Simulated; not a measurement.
# Phonons of MnS (Browneite, F-43m) against volume

Wanted: mode Grüneisen parameters of MnS (Browneite, F-43m).

Method: DFT PBEsol, scalar-relativistic, plane waves, PAW; PAW set soft_1.

**1. The starting structure**

Symmetry: F-43m, No. 216, cubic system. Conventional cell: a = 4.911 Å, b = 4.911 Å, c = 4.911 Å, α = 90.00°, β = 90.00°, γ = 90.00°. Nearest to Mn lie 4 S at 2.13 Å. Nearest to S lie 4 Mn at 2.13 Å. Farther neighbours and most contacts between anions are not listed.

**2. The dispersion**

The cell comes from relaxations at this level that are not shown. Stability and thermal properties need the whole zone. Linear response on a 4×4×4 q mesh gives force constants as far as a supercell of that size would.

input.yaml

```yaml
crystal:
  lattice:
    - [0.0, 2.4556801444, 2.4556801444]
    - [2.4556801444, 0.0, 2.4556801444]
    - [2.4556801444, 2.4556801444, 0.0]
  atoms:
    - { symbol: Mn, position: [0.0, 0.0, 0.0] }
    - { symbol: S, position: [0.25, 0.25, 0.25] }
kpoints:
  mp_grid: { grid: [16, 16, 16] }
hamiltonian:
  xc: pbesol
  pseudopotentials: { kind: paw, paw: { folder: soft_1 }, xc_functional: pbe }
scf:
  occupations: { method: methfessel_paxton, width: 0.2 }
output:
  eigenvalues: true
phonons:
  method: dfpt
  qmesh: [4, 4, 4]
  temperatures: { t_max: 1000, t_step: 50 }
  qpath:
    path:
      - [[0.0, 0.0, 0.0], [-0.5, -0.5, 0.0], [-0.375, -0.375, 0.25]]
      - [[-0.375, 0.0, 0.375], [0.0, 0.0, 0.0], [0.0, 0.0, 0.5], [-0.5, -0.25, 0.25], [-0.5, -0.5, 0.0]]
    npoints: 10
```

Run with:

```bash
$ dft run input.yaml --threads 4 --pin off --max-ram 10240MiB --backend cpu --events-out ev --progress --plain --runs-dir out
```

Numbers of over 12 decimals in the logs are rounded to 6 here.

What it wrote:

```text
Engine: dft, aarch64-unknown-linux-gnu
Pseudopotentials: kind: paw
Pseudopotential: Mn, paw, valence charge 15, recommended cutoff 420 eV (normal), soft_1/Mn.paw
Pseudopotential: S, paw, valence charge 6, recommended cutoff 420 eV (normal), soft_1/S.paw
Functional definition: PBEsol
  exchange = pbesol_x
  correlation = pbesol_c
Crystal: 2 atoms, lattice volume = 29.617 Å³
Basis set: ecut = 420 eV, 561 PW (Γ), exchange–correlation on 48×48×48 points (8 copies of the dense FFT grid, shifted against one another)
Bands: 15, of which v1, the nominal top of the filled ones, is band 11 counted from 1 (10 counted from 0)
Symmetry: 24 space group operations
k-points: 145 of 4096 (time reversal used)
Non-local potential: Mn, projectors of the file, l = 0: 3, l = 1: 2, l = 2: 3, l = 3: 1
Non-local potential: S, projectors of the file, l = 0: 2, l = 1: 2, l = 2: 1
PAW form: soft (Blöchl's): semilocal exchange-correlation on the pseudo side does not see the compensation charge
PAW frozen core: Mn, regenerated for the run's functional, and the local potential with it (the file was generated under x = pbe(κ = 0.804, μ = 0.219515), c = pbe(β = 0.066725))
PAW frozen core: S, regenerated for the run's functional, and the local potential with it (the file was generated under x = pbe(κ = 0.804, μ = 0.219515), c = pbe(β = 0.066725))
PAW one-centre angular grid: Mn, 590 points (default); XC on 64 Gauss nodes
PAW one-centre angular grid: S, 110 points (default); XC on 64 Gauss nodes
Initial density: superposition of atomic densities (chi_scale 0.1, normalization cell, long waves kept (reshape's long-wave potential 0.00 eV rms))
Initial wavefunctions: pseudopotential atomic-orbital guess
Functional: x = pbesol(κ = 0.804, μ = 0.123457), c = pbesol(β = 0.046)
SCF iter   1: F=—  HF=-4756.072609 eV  |F-HF|=—  |Δ(HF+E_count)|=         —  Δρ=2.01e-1  dr2=1.28e1  ethr=3.10e-3  ⟨swp⟩=5.9  Hψ=12478  notcnv=0
preconditioner: auto → Kerker (q_TF=auto, 2.576 Å⁻¹)  [metal: Δε(μ)=0.067 eV  Ē_g=8.807 eV  σ=0.200 eV  W_gap=0.27  n_scr=14 (ndim 8)  ℏωp=24.6 eV  f_vac=0.000  D(μ)=1.17/eV (n_scr^D=14)]
SCF iter   2: F=—  HF=-4754.936496 eV  |F-HF|=—  |Δ(HF+E_count)|=    1.14e0  S|Δr|=    0.00e0  Δρ=9.97e-2  dr2=3.60e0  ethr=3.10e-3  ⟨swp⟩=2.2  Hψ=4550  notcnv=0  defer=37
SCF iter   3: F=—  HF=-4754.371801 eV  |F-HF|=—  |Δ(HF+E_count)|=   5.65e-1  S|Δr|=    0.00e0  Δρ=2.18e-2  dr2=1.99e-1  ethr=3.10e-3  ⟨swp⟩=2.3  Hψ=3515  notcnv=0  defer=37
SCF iter   4: F=—  HF=-4754.350580 eV  |F-HF|=—  |Δ(HF+E_count)|=   2.12e-2  S|Δr|=    0.00e0  Δρ=4.75e-3  dr2=6.34e-3  ethr=9.49e-4  ⟨swp⟩=1.1  Hψ=3283  notcnv=0  defer=32
SCF iter   5: F=—  HF=-4754.352305 eV  |F-HF|=—  |Δ(HF+E_count)|=   1.73e-3  S|Δr|=    0.00e0  Δρ=1.34e-3  dr2=4.41e-4  ethr=3.02e-5  ⟨swp⟩=2.5  Hψ=2972  notcnv=0  defer=32
SCF iter   6: F=—  HF=-4754.352414 eV  |F-HF|=—  |Δ(HF+E_count)|=   1.10e-4  S|Δr|=    0.00e0  Δρ=3.38e-4  dr2=3.68e-5  ethr=2.10e-6  ⟨swp⟩=2.4  Hψ=3712  notcnv=0  defer=32
SCF iter   7: F=—  HF=-4754.352424 eV  |F-HF|=—  |Δ(HF+E_count)|=   9.95e-6  S|Δr|=    0.00e0  Δρ=7.12e-5  dr2=1.71e-6  ethr=1.75e-7  ⟨swp⟩=2.8  Hψ=3191  notcnv=0  defer=32
SCF iter   8: F=—  HF=-4754.352423 eV  |F-HF|=—  |Δ(HF+E_count)|=   9.42e-7  S|Δr|=    0.00e0  Δρ=2.30e-5  dr2=1.88e-7  ethr=8.15e-9  ⟨swp⟩=2.6  Hψ=2976  notcnv=0  defer=32
SCF iter   9: F=—  HF=-4754.352423 eV  |F-HF|=—  |Δ(HF+E_count)|=   4.02e-8  S|Δr|=    0.00e0  Δρ=6.37e-6  dr2=1.51e-8  ethr=8.94e-10  ⟨swp⟩=2.2  Hψ=3001  notcnv=0  defer=32
SCF iter  10: F=—  HF=-4754.352423 eV  |F-HF|=—  |Δ(HF+E_count)|=  7.64e-11  S|Δr|=    0.00e0  Δρ=1.33e-6  dr2=5.31e-10  ethr=7.17e-11  ⟨swp⟩=1.5  Hψ=2482  notcnv=0  defer=32
SCF iter  11: F=—  HF=-4754.352423 eV  |F-HF|=—  |Δ(HF+E_count)|=  1.91e-11  S|Δr|=    0.00e0  Δρ=2.33e-7  dr2=1.03e-11  ethr=2.53e-12  ⟨swp⟩=2.3  Hψ=3040  notcnv=0  defer=32
SCF iter  12: F=-4754.352423 eV  HF=-4754.352423 eV  |F-HF|=0.00e0  |Δ(HF+E_count)|=  3.64e-12  S|Δr|=    0.00e0  Δρ=3.62e-8  dr2=1.96e-13  ethr=1.00e-12  ⟨swp⟩=7.3  Hψ=9734  notcnv=0
SCF 1 converged in 12 iterations: F = -4754.352423 eV  dr2 = 1.96e-13
  greatest PAW one-centre occupation: 1.000 electrons in one spin orbital (limit 2), on the Mn atom at site 0 (counted from 0), in its partial waves of l = 0
phonons: the bands overlap, so this run is a metal and interpolates without the dipole-dipole term. If the crystal is really an insulator or semiconductor, its LO-TO splitting is missing
NSCF: frozen V_eff on 145 k-points
NSCF: frozen V_eff on 349 k-points
DFPT response loops at q = (0, 0, 0) (fractional): preconditioner auto → Kerker (q_TF=auto, 2.576 Å⁻¹) (partly filled bands, converged f_vac=0.000); β = 1.00, the filter's whole step (`scf.mixing.beta` (0.50) is not read by the response loops under this deck's `scf.mixing.preconditioner`; to damp them name `kerker` or `kerker_dos`, under which they read `scf.mixing.beta`, and type it under 1.00, their step now; both keys bind the ground state too); Broyden in place of MSR1
NSCF: frozen V_eff on 4352 k-points
DFPT response loops at q = (0, 0, 0.25) (fractional): mixed as the last ones told, above
NSCF: frozen V_eff on 2196 k-points
DFPT response loops at q = (0, 0, -0.5) (fractional): mixed as the last ones told, above
NSCF: frozen V_eff on 2320 k-points
DFPT response loops at q = (0, 0.25, 0.25) (fractional): mixed as the last ones told, above
NSCF: frozen V_eff on 8192 k-points
DFPT response loops at q = (0, 0.25, -0.5) (fractional): mixed as the last ones told, above
NSCF: frozen V_eff on 4352 k-points
DFPT response loops at q = (0, 0.25, -0.25) (fractional): mixed as the last ones told, above
NSCF: frozen V_eff on 1242 k-points
DFPT response loops at q = (0, -0.5, -0.5) (fractional): mixed as the last ones told, above
NSCF: frozen V_eff on 2320 k-points
DFPT response loops at q = (0.25, -0.5, -0.25) (fractional): mixed as the last ones told, above
SCF converged after 12 iterations
Stability not checked: this state was not tested for a lower state beside it, because cold or Methfessel-Paxton smearing, or corrected tetrahedra, fill the levels in a way that the test cannot read (fill_not_monotonic; see scf.lower_state_search)
Free energy (F): -4754.352423 eV
Harris-Foulkes:  -4754.352423 eV  (|F-HF|=0.00e0)
Internal energy: -4754.348117 eV  (E = F + TS)
E sigma→0 (E₀):  -4754.351347 eV
Entropy (-TS):   -0.004306 eV (-2.153 meV/atom)
Fermi energy:    11.857010 eV
--- Per-component energies (eV) ---
  E_band       = -255.684606
  E_kinetic    = 432.055790
  E_local      = -2657.045720  (includes V_loc(G=0)·N_el)
  E_nonlocal   = 496.482791
  E_hartree    = 1029.804393
  E_xc         = -198.462436
  E_vxc        = -224.552912  (∫ρ·V_xc dr)
  E_paw        = -1891.575525  (= ΣΔE_a)
  E_vpaw       = -362.233440  (= ΣTr[D̂ρ^β])
  E_aug_tail   = 0.000096  (compensation charges beyond the density's cutoff)
  E_ewald      = -1965.839106
  E_core_change = 0.231600  (= ΣΔE_core)
  E_smearing   = -0.004306  (= −TS)
  E_closure    = -0.000000  (closes the sum)
  Σ components = -4754.352423   (vs F -4754.352423, Δ=0.00e0)
--- Band table (eV; the first three rows and the last of 145) ---
  k-point 0: bands = [... 7 lower, 7.1115, 11.1113, 11.1113, 15.6945, 15.7330, 15.7330, 15.7330, 19.7449]
  k-point 1: bands = [... 7 lower, 7.1265, 11.0977, 11.0977, 15.2865, 15.6752, 15.6752, 16.0841, 19.7357]
  k-point 2: bands = [... 7 lower, 7.1683, 11.0668, 11.0668, 14.6897, 15.5102, 15.5102, 16.5334, 19.7150]
  k-point 144: bands = [... 7 lower, 7.6638, 9.9686, 10.9011, 11.8083, 12.4054, 13.3025, 19.0236, 21.2085]
--- Phonons (Γ-DFPT): 2 representative perturbations + reference (Σ response iterations 6) ---
  ASR residual: 1.604e-5 → 0.000e0 eV/Å²; symmetrization residual: 1.791e-6 eV/Å²
  ASR residual per site (eV/Å²): 1.60e-5 9.41e-8
  Γ frequencies (cm⁻¹): 0.00 0.00 0.00 450.38 450.38 450.38
--- Phonons (arbitrary-q DFPT): 8 irreducible q on the 4×4×4 mesh ---
  q = [0.0000, 0.0000, 0.0000] (star 1, of the zone-centre solve; hermiticity 2.37e-7, symmetrization 4.17e-13): -0.00 0.00 0.00 450.38 450.38 450.38
  q = [0.0000, 0.0000, 0.2500] (star 8, 2 solved perturbations on 2176 of 4096 k-point pairs; hermiticity 3.01e-7, symmetrization 9.08e-11): 13.28 13.28 132.22 392.14 440.19 440.19
  q = [0.0000, 0.0000, -0.5000] (star 4, 2 solved perturbations on 1098 of 4096 k-point pairs; hermiticity 1.02e-4, symmetrization 2.09e-5): 65.32 65.32 197.93 407.85 438.98 438.98
  q = [0.0000, 0.2500, 0.2500] (star 6, 4 solved perturbations in 3616 linear systems a pass and spin channel, the states on 1160 of 4096 k-point pairs; hermiticity 1.85e-7, symmetrization 2.03e-9): 36.55 36.55 164.51 415.83 416.20 416.20
  q = [0.0000, 0.2500, -0.5000] (star 24, 4 solved perturbations in 12544 linear systems a pass and spin channel, the states on 4096 of 4096 k-point pairs; hermiticity 1.37e-7, symmetrization 3.13e-8): -64.87 33.74 232.33 386.48 419.80 425.37
  q = [0.0000, 0.2500, -0.2500] (star 12, 4 solved perturbations in 6672 linear systems a pass and spin channel, the states on 2176 of 4096 k-point pairs; hermiticity 2.63e-5, symmetrization 3.55e-6): -83.70 45.20 222.20 386.47 427.47 432.16
  q = [0.0000, -0.5000, -0.5000] (star 3, 4 solved perturbations in 1940 linear systems a pass and spin channel, the states on 621 of 4096 k-point pairs; hermiticity 2.47e-7, symmetrization 9.45e-8): 54.39 54.39 232.45 374.99 423.93 423.93
  q = [0.2500, -0.5000, -0.2500] (star 6, 4 solved perturbations in 3498 linear systems a pass and spin channel, the states on 1160 of 4096 k-point pairs; hermiticity 2.36e-5, symmetrization 3.79e-6): -96.51 -81.63 268.07 366.45 421.17 422.97
  sum rule: each row above includes the acoustic sum rule's correction from the zone centre's row sums; it moved no ω² by more than (0.28 cm⁻¹)²
  mesh force constants: q→R imaginary residual 2.81e-18; ASR residual 1.604e-5 → 0.000e0 eV/Å²; symmetrization residual 1.066e-14 eV/Å²
  interpolated dispersion: 62 rows × 6 modes
  density of states and harmonic sums: on the 24×24×24 q-mesh, interpolated from the force constants of a 4×4×4 supercell (no non-analytic term)
  largest difference from the sums on the solved wave vectors: F 1.09e-1 eV, S 1.41e-4 and C_V 3.25e-5 eV/K
  zero-point energy: 0.092201 eV/cell   skipped modes (ω ≤ 0): 467, of them read as no rigid motion or as one in doubt: 464 (1.174e0 modes/cell left out, lowest -97.01 cm⁻¹)   left out of the sums: 1.96e-1 of the cell's modes: C_V's classical limit lies that fraction below 3 k_B per atom; for a crystal, a wire or a layer, F and S can be off by more, and a phonons.interpolated_qmesh denser along its periods is the remedy for the sampling
```

The job ended after 6 min (4 threads of Arm Neoverse V1, shared host; peak memory 4.2 GiB; 23 min of CPU time).

In the SCF lines HF is the Harris–Foulkes energy and dr2 the Hartree energy of the density residual, in eV; the loop may stop once dr2 is under the threshold and the program's other checks hold. Hψ counts applications of the Hamiltonian.

This run has no spin polarisation, although Mn can carry a moment.

This step gave:

| Property | Result |
| --- | --- |
| volume per atom | 14.81 Å³ |
| gap on the k-mesh | 0 eV |
| sum-rule residual before enforcement | 1.60e-5 eV/Å² |
| lowest frequency on the path | -96.86 cm⁻¹ |
| point group | -43m |
| highest frequency on the path or at a solved wavevector | 450.4 cm⁻¹ |
| highest optical mode at the zone centre (no LO-TO term) | 450.4 cm⁻¹ |
| lowest optical zone-centre mode | 450.4 cm⁻¹ |
| lowest mode on the q mesh (acoustic modes at Γ apart) | -96.51 cm⁻¹ |

Frequencies (cm⁻¹) solved at each irreducible wavevector; negative means imaginary. Frequencies by wavevector, by row:

| q in reciprocal lattice units | star | mode 1 | mode 2 | mode 3 | mode 4 | mode 5 | mode 6 |
| --- | --- | --- | --- | --- | --- | --- | --- |
| 0 0 0 | 1 | 0 | 0 | 0 | 450.4 | 450.4 | 450.4 |
| 0 0 0.25 | 8 | 13.3 | 13.3 | 132.2 | 392.1 | 440.2 | 440.2 |
| 0 0 -0.5 | 4 | 65.3 | 65.3 | 197.9 | 407.9 | 439 | 439 |
| 0 0.25 0.25 | 6 | 36.5 | 36.5 | 164.5 | 415.8 | 416.2 | 416.2 |
| 0 0.25 -0.5 | 24 | -64.9 | 33.7 | 232.3 | 386.5 | 419.8 | 425.4 |
| 0 0.25 -0.25 | 12 | -83.7 | 45.2 | 222.2 | 386.5 | 427.5 | 432.2 |
| 0 -0.5 -0.5 | 3 | 54.4 | 54.4 | 232.4 | 375 | 423.9 | 423.9 |
| 0.25 -0.5 -0.25 | 6 | -96.5 | -81.6 | 268.1 | 366.4 | 421.2 | 423 |

Symmetry leaves 8 wavevectors to solve. The lowest mode among them, the acoustic zeros apart, lies at q = (0.25, -0.5, -0.25) and is imaginary, 96.5i cm⁻¹, so the energy falls along it.

**3. Relaxing at another volume, volume ratio 0.97**

The volume is scaled by 0.97 and held; symmetry leaves nothing to relax, so this is a single point. The modes can then be followed against volume.

input.yaml, the sections that differ from step 2:

```yaml
crystal:
  lattice:
    - [0.0, 2.4308735984, 2.4308735984]
    - [2.4308735984, 0.0, 2.4308735984]
    - [2.4308735984, 2.4308735984, 0.0]
  atoms:
    - { symbol: Mn, position: [0.0, 0.0, 0.0] }
    - { symbol: S, position: [0.25, 0.25, 0.25] }
output:
  forces: true
  stress: true
  eigenvalues: true
# kpoints, hamiltonian, scf: as in step 2
# phonons: removed
```

What it wrote:

```text
[...]
Crystal: 2 atoms, lattice volume = 28.729 Å³
Basis set: ecut = 420 eV, 537 PW (Γ), exchange–correlation on 48×48×48 points (8 copies of the dense FFT grid, shifted against one another)
Bands: 15, of which v1, the nominal top of the filled ones, is band 11 counted from 1 (10 counted from 0)
Symmetry: 24 space group operations
[...]
k-points: 145 of 4096 (time reversal used)
[...]
--- Band table (eV; the first three rows and the last of 145) ---
  k-point 0: bands = [... 7 lower, 7.4929, 11.5583, 11.5583, 16.3755, 16.4046, 16.4046, 16.4046, 20.3495]
  k-point 1: bands = [... 7 lower, 7.5089, 11.5439, 11.5439, 15.9470, 16.3450, 16.3450, 16.7660, 20.3444]
  k-point 2: bands = [... 7 lower, 7.5533, 11.5110, 11.5110, 15.3197, 16.1742, 16.1742, 17.2211, 20.3292]
  k-point 144: bands = [... 7 lower, 8.1040, 10.3534, 11.3501, 12.3015, 12.9286, 13.8653, 19.6594, 21.8416]
[key lines of the parts left out:]
SCF converged after 9 iterations
Free energy (F): -4754.339042 eV
Fermi energy:    12.348658 eV
P = ⅓ Tr σ = 4.9664 GPa (49.664 kbar)
```

It took 1.9 s on 4 threads; peak memory 0.39 GiB; 6.6 s of CPU time.

This run has no spin polarisation although its electron count is odd.

This step gave:

```
pressure        : 4.966 GPa
volume per atom : 14.36 Å³
```

**4. Phonons at the other volume, volume ratio 0.97**

The phonons are repeated at this volume on the same k and q meshes.

input.yaml, as its differences from that of step 3:

```diff
@@ -16,4 +16,11 @@
 output:
-  forces: true
-  stress: true
   eigenvalues: true
+phonons:
+  method: dfpt
+  qmesh: [4, 4, 4]
+  temperatures: { t_max: 1000, t_step: 50 }
+  qpath:
+    path:
+      - [[0.0, 0.0, 0.0], [-0.5, -0.5, 0.0], [-0.375, -0.375, 0.25]]
+      - [[-0.375, 0.0, 0.375], [0.0, 0.0, 0.0], [0.0, 0.0, 0.5], [-0.5, -0.25, 0.25], [-0.5, -0.5, 0.0]]
+    npoints: 10
```

What it wrote:

```text
[...]
Crystal: 2 atoms, lattice volume = 28.729 Å³
Basis set: ecut = 420 eV, 537 PW (Γ), exchange–correlation on 48×48×48 points (8 copies of the dense FFT grid, shifted against one another)
Bands: 15, of which v1, the nominal top of the filled ones, is band 11 counted from 1 (10 counted from 0)
Symmetry: 24 space group operations
k-points: 145 of 4096 (time reversal used)
[...]
SCF iter   1: F=—  HF=-4756.000537 eV  |F-HF|=—  |Δ(HF+E_count)|=         —  Δρ=1.99e-1  dr2=1.21e1  ethr=3.10e-3  ⟨swp⟩=5.9  Hψ=12453  notcnv=0
[...]
SCF iter  12: F=-4754.339042 eV  HF=-4754.339042 eV  |F-HF|=0.00e0  |Δ(HF+E_count)|=  3.64e-12  S|Δr|=    0.00e0  Δρ=3.91e-8  dr2=2.08e-13  ethr=1.00e-12  ⟨swp⟩=6.0  Hψ=8943  notcnv=0
SCF 1 converged in 12 iterations: F = -4754.339042 eV  dr2 = 2.08e-13
[...]
NSCF: frozen V_eff on 145 k-points
[...]
SCF converged after 12 iterations
[...]
Free energy (F): -4754.339042 eV
[...]
Internal energy: -4754.334856 eV  (E = F + TS)
E sigma→0 (E₀):  -4754.337995 eV
Entropy (-TS):   -0.004185 eV (-2.093 meV/atom)
Fermi energy:    12.348658 eV
[...]
--- Band table (eV; the first three rows and the last of 145) ---
  k-point 0: bands = [... 7 lower, 7.4929, 11.5583, 11.5583, 16.3754, 16.4046, 16.4046, 16.4046, 20.3495]
  k-point 1: bands = [... 7 lower, 7.5089, 11.5439, 11.5439, 15.9470, 16.3450, 16.3450, 16.7660, 20.3443]
  k-point 2: bands = [... 7 lower, 7.5533, 11.5110, 11.5110, 15.3197, 16.1742, 16.1742, 17.2211, 20.3291]
  k-point 144: bands = [... 7 lower, 8.1040, 10.3534, 11.3501, 12.3015, 12.9286, 13.8653, 19.6594, 21.8416]
[...]
ASR residual: 2.067e-5 → 0.000e0 eV/Å²; symmetrization residual: 1.342e-6 eV/Å²
  ASR residual per site (eV/Å²): 2.07e-5 1.94e-6
  Γ frequencies (cm⁻¹): 0.00 0.00 0.00 471.17 471.17 471.17
--- Phonons (arbitrary-q DFPT): 8 irreducible q on the 4×4×4 mesh ---
[...]
interpolated dispersion: 62 rows × 6 modes
[...]
```

Run time: 6 min. Hardware: 4 threads; peak memory 4.1 GiB; 23 min of CPU time.

Numbers from this step:

```
sum-rule residual before enforcement                    : 2.07e-5 eV/Å²
lowest frequency on the path                            : -118.7 cm⁻¹
highest frequency on the path or at a solved wavevector : 471.2 cm⁻¹
highest optical mode at the zone centre (no LO-TO term) : 471.2 cm⁻¹
lowest optical zone-centre mode                         : 471.2 cm⁻¹
lowest mode on the q mesh (acoustic modes at Γ apart)   : -118.7 cm⁻¹
```

Frequencies (cm⁻¹) solved at each irreducible wavevector; negative means imaginary. Frequencies by wavevector, by row:

| q in reciprocal lattice units | star | mode 1 | mode 2 | mode 3 | mode 4 | mode 5 | mode 6 |
| --- | --- | --- | --- | --- | --- | --- | --- |
| 0 0 0 | 1 | 0 | 0 | 0 | 471.2 | 471.2 | 471.2 |
| 0 0 0.25 | 8 | -27 | -27 | 132.5 | 412 | 461.6 | 461.6 |
| 0 0 -0.5 | 4 | 53.9 | 53.9 | 201.2 | 429.4 | 461.4 | 461.4 |
| 0 0.25 0.25 | 6 | -21 | -21 | 171.6 | 433.7 | 438 | 438 |
| 0 0.25 -0.5 | 24 | -87.7 | -39.4 | 241.4 | 405.1 | 442.9 | 448.9 |
| 0 0.25 -0.25 | 12 | -103.4 | 20.8 | 230.2 | 405.7 | 451.1 | 454.5 |
| 0 -0.5 -0.5 | 3 | -18.4 | -18.4 | 244.1 | 391.2 | 448.5 | 448.5 |
| 0.25 -0.5 -0.25 | 6 | -118.7 | -103.6 | 280.1 | 383 | 445.5 | 447.2 |

The highest optical mode at the zone centre (no LO-TO term) is 471.2 cm⁻¹, +20.8 cm⁻¹ against the base run.

(Part 1 of 2 ends here.)

[Logs are printed without paths, hosts, clocks, repeated set-up lines and the standing remarks that a program may print on its own settings, such as how far it seeks lower states.]

[Hosts, paths, dates, database ids (printed as entryN), source tags and the programs' standing remarks are cut or masked in the printed files.]
